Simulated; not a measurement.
```xyz
6
Lattice="2.851 0.000 0.000 0.000 4.625 0.000 0.000 0.000 4.024" Properties=species:S:1:pos:R:3 pbc="T T T" subject="λ, α²F and ρ(T) of B2Ru (Pmmn)" method="DFT PBEsol, scalar-relativistic, plane waves, PAW; PAW set soft_1" program="unnamed code" settings_of_one_run="cutoff 420 eV, 12×9×9 k-mesh, Methfessel-Paxton occupations, smearing width 0.2 eV, 20×12×12 scattering mesh, 4×3×3 q-mesh, PAW set soft 1" cost="5 runs, 5.1 min in all on 1 × NVIDIA GB200 with 16 threads of Arm Neoverse V2, shared host (the runs of this entry)" notes="The program’s warnings: phonon interpolation lacks quadrupole term. The resistivity is not converged: the component that moves most changes by 33 % between the two finest meshes at 300 K. In the run quoted no mode is imaginary at the wavevectors of the 4×3×3 mesh; wavevectors off that mesh are interpolated. Only scattering by harmonic phonons counts; impurities, grain boundaries and thermal expansion are left out." run="PBEsol, q 4×3×3, k 12×9×9, scattering 20×12×12" coupling_constant_lambda="0.394" log_mean_phonon_energy_omega_log="30.4 meV" states_at_the_fermi_level="0.600 states/eV/spin/cell" resistivity_at_300_k="30.0, 26.4, 34.3 μΩ cm (xx, yy, zz)" drude_plasma_energy="3.22, 3.99, 3.47 eV (xx, yy, zz)" resistivity_times_mean_free_path="24.6, 14.8, 20.2 × 10⁻¹⁶ Ω m² (xx, yy, zz)" hall_coefficient_at_300_k="29, 44, 86 (field along x, y, z) × 10⁻¹¹ m³/C" change_between_its_two_finest_scattering_meshes="λ 3 %, resistivity at 300 K 33 %" time_of_that_run="3.5 min"
B     0.000    3.718    1.459
B     0.000    0.906    1.459
B     1.425    1.406    2.566
B     1.425    3.219    2.566
Ru    0.000    0.000    3.415
Ru    1.425    2.312    0.610
```

[Logs are printed without paths, hosts, clocks, repeated set-up lines and the standing remarks that a program may print on its own settings, such as how far it seeks lower states.]

[Hosts, paths, dates, database ids (printed as entryN), source tags and the programs' standing remarks are cut or masked in the printed files.]
